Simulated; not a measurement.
# Collinear magnetic orders of Cs2MnCl4, part 2 of 2

Wanted: the moments of Cs2MnCl4 and the energy of each order that was tried.

Plane-wave spin-polarised DFT; first run at PBEsol with U = 3.2 eV on Mn d; each input names its own settings.

So far, largest site moment (μB): step 2 (run 1 (ferro +)) 4.46; step 3 (order 2, typed as antiferro q=(0,0,1/2) +−) 4.43.

In doubt: couplings from runs with rigid moments are approximate, which bears on exchange couplings and what follows from them.

## Step 4: Order 3, typed as antiferro q=(0,1/2,0) +−

Level of this step: PBEsol with U = 3.2 eV on Mn d; plane-wave spin-polarised DFT, collinear, default PAW files, self-consistent single point.

A self-consistent run from these starting moments shows which magnetic state they lead to.

The shells start from the occupation matrices of the lowest run so far, in the hope that the orders share one orbital state.

The cell is doubled to 14 atoms to hold this order.

This run holds the same structure in another cell (b 9.240 → 18.480 Å, c 18.480 → 9.240 Å).

Input file input.yaml:

```yaml
crystal:
  lattice:
    - [-2.570092195, 2.570092195, 8.49526363]
    - [5.14018439, -5.14018439, 16.99052726]
    - [2.570092195, 2.570092195, -8.49526363]
  atoms:
    - { symbol: Cs, position: [0.35680237, 0.178401185, 0.0] }
    - { symbol: Cs, position: [0.35680237, 0.678401185, 0.0] }
    - { symbol: Cs, position: [0.64319763, 0.321598815, 0.0] }
    - { symbol: Cs, position: [0.64319763, 0.821598815, 0.0] }
    - { symbol: Mn, position: [0.0, 0.0, 0.0], spin: 4.5 }
    - { symbol: Mn, position: [0.0, 0.5, 0.0], spin: -4.5 }
    - { symbol: Cl, position: [0.14851581, 0.074257905, 0.0] }
    - { symbol: Cl, position: [0.14851581, 0.574257905, 0.0] }
    - { symbol: Cl, position: [0.85148419, 0.425742095, 0.0] }
    - { symbol: Cl, position: [0.85148419, 0.925742095, 0.0] }
    - { symbol: Cl, position: [0.5, 0.0, 0.5] }
    - { symbol: Cl, position: [0.5, 0.5, 0.5] }
    - { symbol: Cl, position: [0.0, 0.25, 0.5] }
    - { symbol: Cl, position: [0.0, 0.75, 0.5] }
magnetization:
  spin_polarized: true
kpoints:
  mp_grid: { grid: [6, 3, 6] }
hamiltonian:
  xc: pbesol
  hubbard:
    occupation_matrices:
      a2_more:
        matrix:
          - [0.9928, 0.0, 0.0, 0.0, 0.0]
          - [0.0, 0.998, 0.0, 0.0, 0.0]
          - [0.0, 0.0, 0.998, 0.0, 0.0]
          - [0.0, 0.0, 0.0, 0.9921, 0.0]
          - [0.0, 0.0, 0.0, 0.0, 0.998]
      a2_less:
        matrix:
          - [0.1117, 0.0, 0.0, 0.0, 0.0]
          - [0.0, 0.0293, 0.0, 0.0, 0.0]
          - [0.0, 0.0, 0.0293, 0.0, 0.0]
          - [0.0, 0.0, 0.0, 0.0973, 0.0]
          - [0.0, 0.0, 0.0, 0.0, 0.0265]
    sites:
      - { site: 4, l: d, u_eff: 3.2, starting_ns: [{ spin: up, occupation_matrix: a2_more }, { spin: down, occupation_matrix: a2_less }] }
      - { site: 5, l: d, u_eff: 3.2, starting_ns: [{ spin: up, occupation_matrix: a2_less }, { spin: down, occupation_matrix: a2_more }] }
    projectors: ortho-atomic
scf:
  occupations: { method: fermi_dirac, width: 0.1 }
  lower_state_search: "off"
checkpoint:
  write: ground.run
  compress: false
  write_wavefunctions: false
  write_every: 100000
```

On the command line:

```console
$ dft run input.yaml --threads 4 --pin off --max-ram 8192MiB --backend cpu --events-out ev --progress --plain --runs-dir out
```

Numbers of over 12 decimals in the logs are rounded to 6 here.

The program printed:

```text
[...]
Crystal: 14 atoms, lattice volume = 448.915 Å³
Basis set: ecut = 420 eV, 8809 PW (Γ), FFT grids on a1+a3, a2+2a3, a3
Bands: 80, of which v1, the nominal top of the filled ones, is band 61 counted from 1 (60 counted from 0)
Symmetry: 4 space group operations
[...]
k-points: 34 of 108
[...]
Starting moments: Σ|m| = 9 μB on 2 of 14 sites
[...]
Free energy (F): -38588.691229 eV
[...]
Internal energy: -38588.691228 eV  (E = F + TS)
E sigma→0 (E₀):  -38588.691228 eV
Entropy (-TS):   -0.000000 eV (-0.000 meV/atom)
Fermi energy:    5.145808 eV
[...]
--- Specified on-site occupations, and those of the state reported ---
  electrons in the specified blocks: 10.5460 specified, 10.5321 found
[...]
Occupation matrices written to <dir>
[key lines of the parts left out:]
SCF converged after 12 iterations
Magnetization: 0.0000 μB (61.0000 up, 61.0000 down)
```

It took 21 s on 4 threads of Intel Xeon Platinum 8375C at 2.90GHz (Ice Lake), shared host; peak memory 2.4 GiB.

Site moment by atom:

```
atom  site moment (μB)
 Cs1              0.00
 Cs2              0.00
 Cs3              0.00
 Cs4              0.00
 Mn5              4.45
 Mn6             -4.45
 Cl7              0.02
 Cl8             -0.02
 Cl9             -0.02
Cl10              0.02
Cl11              0.04
Cl12             -0.04
Cl13              0.00
Cl14              0.00
```

The run ends antiferromagnetic, with moments up to 4.45 μB, 1.90 meV an atom below the first run in free energy.

## Step 5: Order 4, typed as ferro +

The same order again, its shells started from the orbital state of the lowest run.

Input file input.yaml:

```yaml
crystal:
  lattice:
    - [-2.570092195, 2.570092195, 8.49526363]
    - [2.570092195, -2.570092195, 8.49526363]
    - [2.570092195, 2.570092195, -8.49526363]
  atoms:
    - { symbol: Cs, position: [0.35680237, 0.35680237, 0.0] }
    - { symbol: Cs, position: [0.64319763, 0.64319763, 0.0] }
    - { symbol: Mn, position: [0.0, 0.0, 0.0], spin: 4.5 }
    - { symbol: Cl, position: [0.14851581, 0.14851581, 0.0] }
    - { symbol: Cl, position: [0.85148419, 0.85148419, 0.0] }
    - { symbol: Cl, position: [0.5, 0.0, 0.5] }
    - { symbol: Cl, position: [0.0, 0.5, 0.5] }
magnetization:
  spin_polarized: true
kpoints:
  mp_grid: { grid: [6, 6, 6] }
hamiltonian:
  xc: pbesol
  hubbard:
    occupation_matrices:
      a2_more:
        matrix:
          - [0.9928, 0.0, 0.0, 0.0, 0.0]
          - [0.0, 0.998, 0.0, 0.0, 0.0]
          - [0.0, 0.0, 0.998, 0.0, 0.0]
          - [0.0, 0.0, 0.0, 0.9921, 0.0]
          - [0.0, 0.0, 0.0, 0.0, 0.998]
      a2_less:
        matrix:
          - [0.1117, 0.0, 0.0, 0.0, 0.0]
          - [0.0, 0.0293, 0.0, 0.0, 0.0]
          - [0.0, 0.0, 0.0293, 0.0, 0.0]
          - [0.0, 0.0, 0.0, 0.0973, 0.0]
          - [0.0, 0.0, 0.0, 0.0, 0.0265]
    sites:
      - { site: 2, l: d, u_eff: 3.2, starting_ns: [{ spin: up, occupation_matrix: a2_more }, { spin: down, occupation_matrix: a2_less }] }
    projectors: ortho-atomic
scf:
  occupations: { method: fermi_dirac, width: 0.1 }
  lower_state_search: "off"
checkpoint:
  write: ground.run
  compress: false
  write_wavefunctions: false
  write_every: 100000
```

The program printed:

```text
[...]
Crystal: 7 atoms, lattice volume = 224.458 Å³
Basis set: ecut = 420 eV, 4413 PW (Γ), FFT grids on a1+a3, a2+a3, a3
Bands: 40, of which v1, the nominal top of the filled ones, is band 31 counted from 1 (30 counted from 0)
Symmetry: 16 space group operations
[...]
k-points: 30 of 216
[...]
Starting moments: Σ|m| = 4.5 μB on 1 of 7 sites
[...]
Free energy (F): -19294.332317 eV
[...]
Internal energy: -19294.332317 eV  (E = F + TS)
E sigma→0 (E₀):  -19294.332317 eV
Entropy (-TS):   -0.000000 eV (-0.000 meV/atom)
Fermi energy:    5.170740 eV
[...]
--- Specified on-site occupations, and those of the state reported ---
  electrons in the specified blocks: 5.2730 specified, 5.2580 found
[...]
Occupation matrices written to <dir>
[key lines of the parts left out:]
SCF converged after 12 iterations
Magnetization: 5.0000 μB (33.0000 up, 28.0000 down)
```

Wall time 9.2 s (4 threads); peak memory 0.97 GiB; 31 s of CPU time.

The run ends ferromagnetic, with moments up to 4.46 μB.

It ends on the same state as the earlier run of this order.

## Step 6: Ranking

Lowest of the starts tried; no proof of the ground state. Ranking, by row:

```
             typed order        final state  order kept  energy over the lowest (meV an atom)  energy (meV a magnetic atom)  largest moment (μB)  net moment (μB a cell)  atoms
antiferro q=(0,0,1/2) +-  antiferromagnetic         yes                                     0                             0                 4.43                       0     14
antiferro q=(0,1/2,0) +-  antiferromagnetic         yes                                  1.59                         11.13                4.445                       0     14
                 ferro +      ferromagnetic         yes                                 3.492                         24.45                4.462                       5      7
```

## Step 7: Check by the couplings

Couplings from a run on the lowest state (rigid moments), the nearest shells, then any above a tenth of the largest J:

```
 pair  distance (Å)  mean J (meV)  range within the shell (meV)
Mn–Mn          5.14         -3.49                             0
Mn–Mn          7.27        -0.120                             0
Mn–Mn          9.24       -0.0026                             0
Mn–Mn         10.28        0.0183                             0
```

With E = −Σ J e·e over ordered pairs, summed pair by pair out to 11.49 Å, the orders cost (meV a magnetic atom):

```
             typed order  self-consistent  from the couplings
antiferro q=(0,0,1/2) +-              0.0                 0.0
antiferro q=(0,1/2,0) +-             11.1                13.0
                 ferro +             24.4                27.9
```

## Step 8: Outcome

```
lowest state found                : antiferromagnetic (typed antiferro q=(0,0,1/2) +−)
largest site moment in that state : 4.43 μB
net moment a cell in that state   : 0 μB
next state                        : antiferromagnetic, 11.1 meV a magnetic atom higher
```

What this shows: Of the runs that finished, the antiferromagnetic state from the start «antiferro q=(0,0,1/2) +−» lies lowest, with moments up to 4.43 μB, 11 meV a magnetic atom below the next, another antiferromagnetic state. The moments on Mn change by no more than 1 % between the orders, so they keep their size. The couplings rank the orders as the self-consistent runs do; the largest miss is 3.48 meV, on an order at 24.4 meV.

To bear in mind: Only 3 distinct end states were reached, which is no proof of the ground state: further patterns and wavevectors are not in the ranking. The cell is a computed entry of a database, at its computed volume; whether it is the phase that this substance takes at low temperature was not checked, so the results belong to this structure alone. The program's own search for lower states was off in the run that this rests on.

[Logs and program files are shortened in this print: banners, set-up blocks, solver, clock and traceback lines can be left out without a mark of their own.]

[Logs are printed without paths, hosts, clocks, repeated set-up lines and the standing remarks that a program may print on its own settings, such as how far it seeks lower states.]

[Hosts, paths, dates, database ids (printed as entryN), source tags and the programs' standing remarks are cut or masked in the printed files.]

[Where a cell is said to come from a database of computed structures, the database is the Materials Project.]
